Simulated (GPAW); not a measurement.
Li on a Na site in NaTaO3, Li K edge of atom 5, with 1 O at 2.09 Å, 1 O at 2.17 Å, 1 O at 2.39 Å and 1 O at 2.47 Å (distorted square planar; the defect atom itself). Method: GPAW, PBE, excited-electron core hole (neutral cell), 20-atom cell with 6.8 Å between holes, 3×3×3 k points, dipole transitions, Gaussian full width 0.9 eV up to 4 eV, rising linearly to 3.5 eV at 25 eV, without spin-orbit coupling.

```xyz
20
Lattice="5.5503 0.0000 3.9335 0.0000 5.5503 3.9335 0.0000 -5.5503 3.9335" Properties=species:S:1:pos:R:3 pbc="T T T"
Ta    2.7968    2.7339    7.8815
Ta    2.8065   -2.8073    7.8498
Ta    0.0496   -0.0158    7.8855
Ta    0.0446   -0.0148    3.9206
Li    2.8972   -0.0475    2.1447
Na    2.8155   -0.0178    5.8926
Na    0.0085   -2.7751    5.9023
Na    0.0357    2.7668    5.8892
O     4.3801    3.9388    7.8962
O     4.3952   -1.6271    7.7963
O     3.8886    1.1519    8.2009
O     3.8786    1.1373    3.5649
O     1.1084   -3.8902    3.8686
O     1.1157    1.6516    3.9636
O     1.6353   -1.1026    3.5636
O     1.6193   -1.1229    8.1934
O     2.5105   -2.4937    5.8856
O     2.9770    2.5467    5.8852
O     5.2577    0.2492    5.8894
O     0.2117   -0.2178    5.8897
```

Energy from the bottom of the conduction band, which holds the excited electron; a common scale on which the isotropic spectrum has a mean of 1 over the first 20 eV.

```csv
E (eV),curve 1,curve 2
-2.0,0.00,0.00
-1.4,0.00,0.00
-0.8,0.00,0.00
-0.2,0.00,0.00
0.4,0.06,0.08
1.0,0.43,0.80
1.6,1.19,3.34
2.2,1.08,3.20
2.8,0.87,2.14
3.4,1.66,1.39
4.0,5.27,3.18
4.6,4.65,2.74
5.2,2.09,1.29
5.8,2.02,1.21
6.4,1.50,0.85
7.0,0.89,0.53
7.6,0.60,0.37
8.2,0.51,0.36
8.8,0.37,0.38
9.4,0.25,0.40
10.0,0.23,0.42
10.6,0.28,0.44
11.2,0.33,0.45
11.8,0.37,0.46
12.4,0.42,0.51
13.0,0.46,0.58
13.6,0.48,0.62
14.2,0.49,0.63
14.8,0.54,0.68
15.4,0.64,0.77
16.0,0.71,0.84
16.6,0.75,0.89
17.2,0.72,0.90
17.8,0.67,0.87
18.4,0.61,0.81
19.0,0.56,0.73
19.6,0.51,0.63
20.2,0.45,0.54
20.8,0.39,0.47
21.4,0.34,0.41
22.0,0.30,0.37
22.6,0.28,0.34
23.2,0.28,0.32
23.8,0.30,0.30
24.4,0.31,0.29
25.0,0.34,0.28
25.6,0.36,0.28
26.2,0.39,0.28
26.8,0.40,0.29
27.4,0.41,0.30
```

**Question.** The curves are for the electric vector along different Cartesian axes of the cell as given, for this one atom. Which is which?

Curve 1: along z, main maxima 1.8 eV (1.26), 4.2 eV (5.89) and 16.6 eV (0.75). Curve 2: along x (the other in-plane axis gives the same curve within 3 %), main maxima 1.8 eV (3.79), 4.2 eV (3.52) and 17.0 eV (0.90). A K edge sees empty p states on the absorber. Each direction probes the empty orbitals that point along it. In so small a cell the defects form an ordered array, and no site is far from one. The mesh is coarse (0.38 Å⁻¹ between points), so small maxima may be mesh ripples.

What the underlying runs cost (GPAW, PBE, Na3LiTa4O12, 20 atoms, cutoff 450 eV), all on 4 MPI ranks of Intel Xeon Platinum 8488C (Sapphire Rapids), shared host:

| run | k-mesh | spectrum's k-mesh | empty bands | core hole | wall time |
| --- | --- | --- | --- | --- | --- |
| SCF | 3×3×3 | – | – | – | 75 s |
| core-level spectrum | 2×2×2 | 3×3×3 | 135 | XCH | 2 min |

[Banner, clock and machine lines of the logs are left out without a mark of their own.]

[Logs are printed without paths, hosts, clocks, repeated set-up lines and the standing remarks that a program may print on its own settings, such as how far it seeks lower states.]

[Hosts, paths, dates, database ids (printed as entryN), source tags and the programs' standing remarks are cut or masked in the printed files.]

[Lists of maxima count a maximum above −3 eV only where it reaches 4 % of the highest in the window and stands out from its surroundings by 2 % of it (1.5 % where it reaches 55 %); shoulders and weaker maxima are passed over, and of the rest the first, up to two pre-edge ones and the few strongest are named.]
